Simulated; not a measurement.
## Bands by layer and vacuum level of bilayer H-MoTe2

Wanted: the bands by layer, the work function or ionisation potential, and valence spectra of bilayer H-MoTe2.

What experiments report for this system:
- Band energy, valence band top at K minus valence band top at Gamma, bilayer: 0 eV (ARPES (45 eV synchrotron); exfoliated bilayer, measured at 30-40 K; K and Gamma tops degenerate only within experimental resolution; printed as 0 without uncertainty). “Direct Measurement of the Electronic Structure and band gap nature of atomic-layer-thick 2H-MoTe2”, 2020, arxiv:2001.05894.
- Band energy, P1 minus P2 PL peak separation (P1 tentatively interlayer exciton from upper conduction band CB2 at K; compared with splitting of two lowest conduction bands at K): 33.9 meV (photoluminescence, multi-Voigt fit; exfoliated bilayer on PDMS, no applied strain; 300 K; Tentative interlayer exciton assignment; separation of overlapping fitted exciton peaks, not a direct conduction-band splitting; P1 seen only at room temperature). “Strain Induced Indirect-to-Direct Bandgap Transition, Photoluminescence Enhancement, and Linewidth Reduction in Bilayer MoTe2”, 2022, arxiv:2209.11835.
- Spin–orbit splitting, valence band splitting at K, bilayer (SOC plus interlayer coupling): 225 meV (ARPES (45 eV synchrotron), Gaussian fit of EDC; exfoliated bilayer, measured at 30-40 K; splitting combines spin-orbit and interlayer coupling; measured at a different photon energy from the monolayer). “Direct Measurement of the Electronic Structure and band gap nature of atomic-layer-thick 2H-MoTe2”, 2020, arxiv:2001.05894.

Main program and level: unnamed code; DFT, PBEsol, plane-wave PAW, default files, scalar-relativistic, in the first sound run; inputs show where later runs differ.

Most raw output is cut from this account.

## Step 1: The structure

It takes space group P6_3/mmc (No. 194, hexagonal). Conventional cell: a = 3.518 Å, b = 3.518 Å, c = 13.974 Å, α = 90.00°, β = 90.00°, γ = 120.00°. Nearest to Te lie 3 Mo at 2.72 Å. Nearest to Mo lie 6 Te at 2.72 Å. Farther neighbours and most contacts between anions are not listed.

## Step 2: The crystal that the slab is cut from

The crystal itself, as given and without relaxation, is the reference for what the surface changes.

input.yaml

```yaml
crystal:
  lattice:
    - [3.5182, 0.0, 0.0]
    - [-1.7591, 3.0468505756, 0.0]
    - [0.0, 0.0, 13.9736]
  atoms:
    - { symbol: Te, position: [0.6666666667, 0.3333333333, 0.379] }
    - { symbol: Te, position: [0.3333333333, 0.6666666667, 0.879] }
    - { symbol: Te, position: [0.6666666667, 0.3333333333, 0.121] }
    - { symbol: Te, position: [0.3333333333, 0.6666666667, 0.621] }
    - { symbol: Mo, position: [0.6666666667, 0.3333333333, 0.75] }
    - { symbol: Mo, position: [0.3333333333, 0.6666666667, 0.25] }
kpoints:
  mp_grid: { grid: [12, 12, 2] }
scf:
  occupations: { method: fermi_dirac, width: 0.02 }
  n_extra_bands: 12
hamiltonian:
  xc: pbesol
  pseudopotentials: { kind: paw }
output:
  forces: true
  stress: true
  efg: { contact_densities: true }
  dos:
    projected: true
    de: 0.05
    e_range: [-30, 12]
    nscf_kmesh: { grid: [12, 12, 4] }
```

Launch:

```sh
dft run input.yaml --threads 4 --pin off --max-ram 10240MiB --backend cpu --events-out ev --progress --plain --runs-dir out
```

Elapsed: 12 s, on 4 threads of Intel Xeon at 2.70GHz, shared host; peak memory 0.74 GiB.

Numbers from this step:

* free energy: -37402.7092 eV
* Fermi energy: 12.68 eV
* symmetry operations: 24
* pressure: -1.104 GPa
* gap on the k-mesh: 0.7370 eV
* zero of energy: valence-band maximum
* share of occupied states in no projected shell: 0.011 of the occupied states in the window

Maxima picked by a test of local sharpness, so broad peaks and shoulders can be missing; peaks within 0.45 eV of a curve's cut are left out. Valence peaks, by row:

```csv
photon energy (eV),binding energy (eV),height (% of the maximum within 13 eV),main shell,its share (%)
21.2,10.7,8.275,Mo 4d,81.28
21.2,4.749,54.7,Te 5p,59.76
21.2,2.499,72.16,Mo 4d,61.16
21.2,1.499,100,Mo 4d,62.5
21.2,0.599,83.84,Mo 4d,72.49
60,10.8,33.18,Te 5s,68.5
60,4.699,42.79,Mo 4d,70.49
60,2.449,71.61,Mo 4d,84.64
60,1.499,100,Mo 4d,85.48
60,0.599,91.99,Mo 4d,90.37
250,10.85,47.13,Te 5s,79.2
250,4.749,46.99,Mo 4d,58
250,2.499,71.88,Mo 4d,76.27
250,1.499,100,Mo 4d,77.64
250,0.599,89.22,Mo 4d,84.62
1487,10.85,65.96,Te 5s,88.07
1487,4.749,62.79,Te 5p,68.17
1487,3.349,69.74,Te 5p,59.19
1487,2.599,73.51,Te 5p,51.14
1487,1.549,100,Te 5p,49.32
1487,0.599,78.01,Mo 4d,58.5
5415,10.85,100,Te 5s,95.71
5415,4.749,55.72,Te 5p,84.09
5415,3.399,59.52,Te 5p,76.05
5415,1.599,70.06,Te 5p,77.18
5415,0.599,45.97,Te 5p,71.6
```

The spectra weight each projected shell by its atomic cross section (Dirac–Hartree–Slater) and angular factor, for linear light with the analyser at 30° from the polarisation. Broadening, on top of any smearing of the DOS itself: a Gaussian of 0.45 eV and a Lorentzian of 0.1 eV plus 0.05 times the binding energy (full widths), Fermi edge at 300 K. Curves are cut 10 eV under the photon energy, above any shell that the free atom's threshold puts out of reach, or at the lower edge of the window: 11.2 eV at 21.2 eV, 14.5 eV at 60 eV, 14.5 eV at 250 eV, 14.5 eV at 1486.7 eV and 14.5 eV at 5414.7 eV. Dipole terms alone, which is rough above 3 keV; no background, satellites or final-state effects.

Share of each shell in the spectrum's area (%), by photon energy:

```csv
shell,21.2 eV,60 eV,250 eV,1486.7 eV,5414.7 eV
Te 5s,0.2,13.0,19.4,26.3,45.0
Te 5p,42.1,13.0,19.0,40.5,46.1
Mo 5s,0.0,0.8,0.9,1.1,1.7
Mo 4d,57.6,72.6,60.5,31.8,7.0
```

## Step 3: Relaxing the atoms

System of this step: Te2Mo. The cell holds 6 atoms: 4 Te and 2 Mo. Its edges and angles: a = 3.518 Å, b = 3.518 Å, c = 25.592 Å, α = 90.0°, β = 90.0°, γ = 120.0°. It derives from Te2Mo. How the cell was made: sheets cut from a layered crystal; 2 sheets. Regions: L1, 1 atom (1 Te); L2, 1 atom (1 Mo); L3, 1 atom (1 Te); rest, 3 atoms (2 Te and 1 Mo). Vacuum lies along c.

Levels and vacuum steps follow bond lengths, so the atoms are relaxed first. A dispersion term is on, which sets the spacing of the sheets.

input.yaml

```yaml
crystal:
  lattice:
    - [3.5182, 0.0, 0.0]
    - [-1.7591, 3.046850576, 0.0]
    - [0.0, 0.0, 25.5919888]
  atoms:
    - { symbol: Te, position: [0.333333333, 0.666666667, 0.70693954] }
    - { symbol: Mo, position: [0.666666667, 0.333333333, 0.636503655] }
    - { symbol: Te, position: [0.333333333, 0.666666667, 0.566067769] }
    - { symbol: Te, position: [0.666666667, 0.333333333, 0.433932231] }
    - { symbol: Mo, position: [0.333333333, 0.666666667, 0.363496345] }
    - { symbol: Te, position: [0.666666667, 0.333333333, 0.29306046] }
kpoints:
  mp_grid: { grid: [6, 6, 1] }
scf:
  occupations: { method: fermi_dirac, width: 0.02 }
  n_extra_bands: 8
hamiltonian:
  xc: pbesol
  pseudopotentials: { kind: paw }
  dispersion: d3bj
output:
  forces: true
  write_potential: true
  volumetric_format: []
relax:
  f_tol: 0.03
  max_steps: 45
```

The job ended after 13 s (4 threads; peak memory 0.74 GiB; 29 s of CPU time).

The steps of the relaxation:

| step | energy less that of the first step (eV) | largest force component (eV/Å) |
| --- | --- | --- |
| 1 | 0.0000 | 0.2466 |
| 2 | -0.0426 | 0.3383 |
| 3 | -0.0049 | 0.4881 |
| 4 | -0.0592 | 0.0148 |

Relaxation step 3 was tried and not accepted.

Forces are held to the 12 operations that the run works with; a distortion that breaks them can't arise in this run.

The atoms that moved most (Å):

| atom | dx | dy | dz | length |
| --- | --- | --- | --- | --- |
| Te6 | 0.000 | 0.000 | 0.203 | 0.203 |
| Te1 | 0.000 | 0.000 | -0.203 | 0.203 |
| Mo2 | 0.000 | 0.000 | -0.185 | 0.185 |
| Mo5 | 0.000 | 0.000 | 0.185 | 0.185 |
| Te4 | 0.000 | 0.000 | 0.172 | 0.172 |
| Te3 | 0.000 | 0.000 | -0.172 | 0.172 |

The relaxed structure:

```xyz
6
Lattice="3.5182 0.0000 0.0000 -1.7591 3.0469 0.0000 0.0000 0.0000 25.5920" Properties=species:S:1:pos:R:3
Te    0.0000    2.0312   17.8885
Mo    1.7591    1.0156   16.1041
Te    0.0000    2.0312   14.3150
Te    1.7591    1.0156   11.2770
Mo    0.0000    2.0312    9.4878
Te    1.7591    1.0156    7.7035
```

A gap read on the k-mesh alone can miss the band edges.

Numbers from this step:

```
free energy                                                         : -37405.2471 eV
Fermi energy                                                        : 5.173 eV
symmetry operations                                                 : 12
gap on the k-mesh                                                   : 0.6198 eV
ionisation potential, upper face                                    : 4.472 eV
upper vacuum level less the lowest empty level (Kohn–Sham affinity) : 3.852 eV
ionisation potential, lower face                                    : 4.472 eV
```

The relaxation ends 9.9 meV an atom lower, with a largest force component of 0.015 eV/Å.

## Step 4: Bands by layer

This is the main run. States are solved along the surface zone's path and weighed by where they lie along the normal, since photoemission sees the top layers.

input.yaml

```yaml
crystal:
  lattice:
    - [3.5182000002, 0.0, 0.0]
    - [-1.7591000001, 3.0468505758, 0.0]
    - [0.0, 0.0, 25.5919888]
  atoms:
    - { symbol: Te, position: [0.3333333333, 0.6666666667, 0.6989896518] }
    - { symbol: Mo, position: [0.6666666667, 0.3333333333, 0.6292650047] }
    - { symbol: Te, position: [0.3333333333, 0.6666666667, 0.5593541899] }
    - { symbol: Te, position: [0.6666666667, 0.3333333333, 0.4406458101] }
    - { symbol: Mo, position: [0.3333333333, 0.6666666667, 0.3707349953] }
    - { symbol: Te, position: [0.6666666667, 0.3333333333, 0.3010103482] }
kpoints:
  mp_grid: { grid: [12, 12, 1] }
scf:
  occupations: { method: fermi_dirac, width: 0.02 }
  n_extra_bands: 9
hamiltonian:
  xc: pbesol
  pseudopotentials: { kind: paw }
output:
  forces: true
  write_potential: true
  volumetric_format: []
  efg: { contact_densities: true }
  dos:
    projected: true
    de: 0.05
    e_range: [-30, 12]
    method: { smearing: { sigma: 0.12, scheme: gaussian } }
  eigenstates:
    kpoints:
      - [0.33333333, 0.33333333, 0.0]
      - [0.31666667, 0.31666667, 0.0]
      - [0.3, 0.3, 0.0]
      - [0.28333333, 0.28333333, 0.0]
      - [0.26666667, 0.26666667, 0.0]
      - [0.25, 0.25, 0.0]
      # [... 40 more points ...]
      - [0.36666667, 0.26666667, 0.0]
      - [0.35, 0.3, 0.0]
    e_range: [-8.0, 6.0]
    unfold:
      supercell_matrix: [[1, 0, 0], [0, 1, 0], [0, 0, 1]]
      layers:
        axis: 3
        edges: [0.144712, 0.40569, 0.40579, 0.59421, 0.59431, 0.855288]
```

Elapsed: 15 s, on 4 threads; peak memory 0.96 GiB.

Numbers from this step:

* free energy: -37402.5958 eV
* Fermi energy: 5.149 eV
* gap on the k-mesh: 0.5755 eV
* share of occupied states in no projected shell: 0.0112 of the occupied states in the window
* ionisation potential, upper face: 4.471 eV
* upper vacuum level less the lowest empty level (Kohn–Sham affinity): 3.947 eV
* ionisation potential, lower face: 4.471 eV
* gap on the path: 0.524 eV

A(k,E), total over k along the path and E. Zero: valence-band maximum.

Ten even steps from '_' (0.1 eV⁻¹) to '@' (7.5 eV⁻¹), each cell a mean:
```
----::......::....____..::....__....::::::--==----::::::----
____....::::::::--==++%%@@@@**==--::::--------------::..____
....__..........::++%%##**##%%++--::::....::::::::--::......
====--::::::::==**##==..__..--****++==::....____..::--==++==
..::==****++****++::__________..====++++====--========--::..
--======------::..________________..::--==================--
::........::..________________________________________....::
....______________..::::..::::..________________________....
------::........::::..........::::..____..::::::------------
____..::--==****++++++******++++++++++++++======--......____
__....::------====++****##******######**==--::::----....____
------::..------++**##########**========----------++==------
......::==--::==--====--::::--==--....--====------::--::....
======++==--====++--::......::--++--::......::::::--========
--==++======++==..______________..====--::::::::::::--++==--
====----==++--..__________________..--==--::::::::::::::====
==::::==--::........__________......::----::..____......::--
****++==--::....__..............__....::------------==++****
......__________......______........____..--::::::::----....
____________________..........______________::::::::..______
____________________________________________________________
____________________________________________________________
```
Columns: k along the path (Å⁻¹) from 0 to 2.82; rows upwards: E (eV) from -7.44 to 3.63.

A(k,E), top over k along the path and E. Zero: valence-band maximum.

Ten even steps from '0' (0.02 eV⁻¹) to '9' (2.52 eV⁻¹), each cell a mean:
```
432112211001210011222344322334
001222223458996433234344432100
211111112476567532212222332112
564322346731003665431111123565
225877775200000145565555555422
455444331000000002335566655554
321122100000000000000000001123
110000000111111100000000000111
444321112211111121001222333444
011235776678887666555555321100
011233345678887788865432321100
333213336889998755543333354333
111233344553334532234443323211
444643445321112353211122234444
345445551000000014532222233543
442245310000000001343222222244
322432222110000122233210001123
554321110112221101122233333455
001000001110001111001222222210
000000000011111000000012210000
000000000000000000000000000000
000000000000000000000000000000
```
Columns: k along the path (Å⁻¹) from 0 to 2.82; rows upwards: E (eV) from -7.44 to 3.63.

A(k,E), middle over k along the path and E. Zero: valence-band maximum.

Ten even steps from '0' (0.02 eV⁻¹) to '9' (2.41 eV⁻¹), each cell a mean:
```
221011111001211011222232211122
000111123458996432223222221000
000011112599899632211111221000
222111236641113664211000011222
111222333200000123332111112211
122211221000000001122211111111
000011100000100000000000000000
000000000233233200000000000000
111110013210001231000123221111
000123553333333234334433210000
011343333343334455543211331100
333213324433333333443344454333
111243232221112221123333223211
333432334211111233101111234433
335434541000000013322111112543
564355210000000001332111112355
433432100000000000143210011124
887542210000000001234344444578
112100012110001121002433335421
000000000011111000000134331000
000000000000000000000000000000
000000000000000000000000000000
```
Columns: k along the path (Å⁻¹) from 0 to 2.82; rows upwards: E (eV) from -7.44 to 3.63.

Peaks of A(k,E) at the labelled points: for each region the eleven nearest the zero at most, each over 6 % of that point's highest, and the highest may be left out; weight and spread sum the levels within three half widths or 0.3 eV, so near peaks share levels. Peaks of the spectral function, the first 40 of 86 rows:

```csv
point,weight on,E (eV),A (1/eV),weight near the peak,rms spread of levels (eV)
K,total,-3.9,5.015,3,0.177
K,total,-3.2,4.662,2,0
K,total,-2.16,4.466,2,0
K,total,-0.6,3.141,2,0.101
K,total,-0.48,3.155,2,0.101
K,total,0.62,4.717,3,0.185
K,total,1,2.929,3,0.185
K,total,1.76,3.139,3,0.153
K,total,2.06,4.794,3,0.153
K,total,3.54,4.433,2,0
K,top,-3.9,1.694,0.964,0.171
K,top,-3.2,1.673,0.723,0
K,top,-2.16,1.462,0.65,0
K,top,-0.6,1.374,0.888,0.101
K,top,-0.48,1.402,0.888,0.101
K,top,0.62,2.123,1.283,0.178
K,top,1,1.139,1.283,0.178
K,top,1.78,1.263,1.242,0.151
K,top,2.06,2.018,1.242,0.151
K,top,3.54,1.729,0.78,0
K,middle,-4.28,1.384,1.311,0.252
K,middle,-3.9,1.626,1.072,0.185
K,middle,-3.2,1.315,0.554,0
K,middle,-2.16,1.54,0.698,0
K,middle,-0.62,0.398,0.224,0.1
K,middle,0.62,0.467,0.431,0.192
K,middle,1,0.651,0.431,0.192
K,middle,1.76,0.615,0.515,0.16
K,middle,2.06,0.757,0.515,0.16
K,middle,3.54,0.972,0.439,0
Γ,total,-6.14,2.208,1,0
Γ,total,-5.18,2.231,1,0
Γ,total,-2.92,2.63,1,0
Γ,total,-2.22,8.984,4,0.008
Γ,total,-1.4,10.28,6,0.133
Γ,total,0,2.377,1,0
Γ,total,2.72,8.306,8,0.206
Γ,total,2.88,8.247,8,0.206
Γ,top,-6.14,0.703,0.315,0
Γ,top,-5.18,0.932,0.421,0
```

The DOS has structure finer than the step of the table below, so its rows give means over 1 eV, whole bins alone (the curve runs from -15.2 to 3.39 eV). Peaks (eV: height): total -1.8: 9.97, -1.1: 7.47, 1.2: 9.56, 2.9: 7.29; Te 5p -5.2: 4.94, -3.6: 4.15, -1.8: 5.24, 2.9: 3.97; Mo 4d -2.9: 2.89, -1.8: 4.24, -1.1: 4.34, 1.2: 6.49; Te 5s -11.0: 5.31; Mo 5s -12.8: 0.420, -12.4: 0.345, -12.0: 0.286, -5.3: 0.232.

* holds the states left over by the projection beside any projected weight of its own. The DOS by E, zero at the valence-band maximum; means over each step; values in states/eV/cell:

```
E (eV)    total   Te 5p    Mo 4d    Te 5s    Mo 5s   Mo 5p*    Te 4d
   -14   0.0137  1.9e-4   6.8e-5  0.00848  0.00496   9.4e-6   1.9e-7
   -13    0.866  0.0397  0.00926    0.558    0.256  0.00236   4.1e-5
   -12     2.73   0.179    0.116     2.16    0.250   0.0207   2.9e-4
   -11     4.38   0.143    0.478     3.66   0.0764   0.0269   4.9e-4
   -10  0.00687  3.5e-5  0.00110  0.00573   6.8e-7   7.2e-6   1.9e-7
    -9        0       0        0        0        0        0        0
    -8        0       0        0        0        0        0        0
    -7   1.4e-4  1.1e-4   1.8e-5        0   1.4e-5   1.0e-6   2.3e-8
    -6     1.46    1.06    0.230   0.0393    0.114   0.0154   5.1e-4
    -5     4.53    3.13     1.09    0.114    0.139   0.0557  0.00207
    -4     4.62    2.89     1.25    0.258    0.142   0.0767  0.00243
    -3     5.06    2.79     1.99    0.135   0.0568   0.0832  0.00325
    -2     6.70    3.50     2.85    0.167   0.0421    0.134  0.00342
    -1     5.37    2.22     2.93   0.0623   0.0413    0.122  0.00215
     0    0.322   0.133    0.162   0.0153  0.00438  0.00704   9.3e-5
     1     6.16    1.60     4.14   0.0944    0.117    0.202  0.00216
     2     4.88    2.20     2.24    0.153   0.0323    0.252  0.00238
```

This run's widths, added to any smearing of the DOS itself: Gaussian 0.45 eV, Lorentzian 0.1 eV plus 0.08 an eV of depth. Intensity against binding energy, zero at the valence-band maximum; values in % of the maximum within 13 eV:

```
binding energy (eV)  21.2 eV  40.8 eV  60 eV  1486.7 eV  5414.7 eV
               -1.0     1.70     1.66   1.75       1.83       1.79
               -0.5     2.77     2.73   2.84       2.87       2.70
                0.0     7.97     7.90   8.06       8.04       7.24
                0.5     38.0     39.9   39.6       34.5       26.1
                1.0     93.5     97.5   97.3       84.8       64.3
                1.5     91.9     90.2   92.1       89.3       77.1
                2.0     97.0     93.5   96.4       97.2       88.0
                2.5     73.5     71.4   73.6       73.2       65.6
                3.0     70.4     66.0   69.2       72.9       69.4
                3.5     63.3     56.1   61.0       70.7       74.3
                4.0     52.4     44.2   49.2       61.6       68.5
                4.5     42.2     35.0   38.9       49.5       55.2
                5.0     46.2     36.9   41.1       54.7       61.9
                5.5     35.1     26.7   30.2       43.2       50.6
                6.0     17.0     12.5   14.6       22.0       26.8
                6.5     6.66     5.11   6.09       9.07       11.4
                7.0     3.16     2.63   3.30       4.82       6.39
                7.5     2.01     1.82   2.47       3.67       5.27
                8.0     1.49     1.48   2.23       3.45       5.37
                8.5     1.24     1.39   2.36       3.80       6.32
                9.0     1.17     1.51   2.89       4.83       8.49
                9.5     1.33     2.00   4.22       7.23       13.2
               10.0     2.04     3.43   7.69       13.3       24.7
               10.5     4.10     7.29   16.9       29.3       55.0
               11.0     5.52     11.4   27.8       49.5       93.8
               11.5        -     10.1   26.7       49.7       95.4
               12.0        -     6.63   19.3       37.4       72.6
               12.5        -     3.99   12.5       24.9       48.7
               13.0        -     2.39   7.70       15.6       30.6
               13.5        -     1.44   4.49       9.09       17.8
               14.0        -    0.914   2.63       5.21       10.1
               14.5        -    0.642   1.71       3.30       6.31
               15.0        -    0.487   1.23       2.31       4.38
```

(Continued in part 2 of 2.)

[Logs are printed without paths, hosts, clocks, repeated set-up lines and the standing remarks that a program may print on its own settings, such as how far it seeks lower states.]

[Hosts, paths, dates, database ids (printed as entryN), source tags and the programs' standing remarks are cut or masked in the printed files.]

[Maps of the electrostatic potential energy from the program leave out the sawtooth potential of an applied field or a dipole correction, so their vacuum need not be flat; work functions include it.]
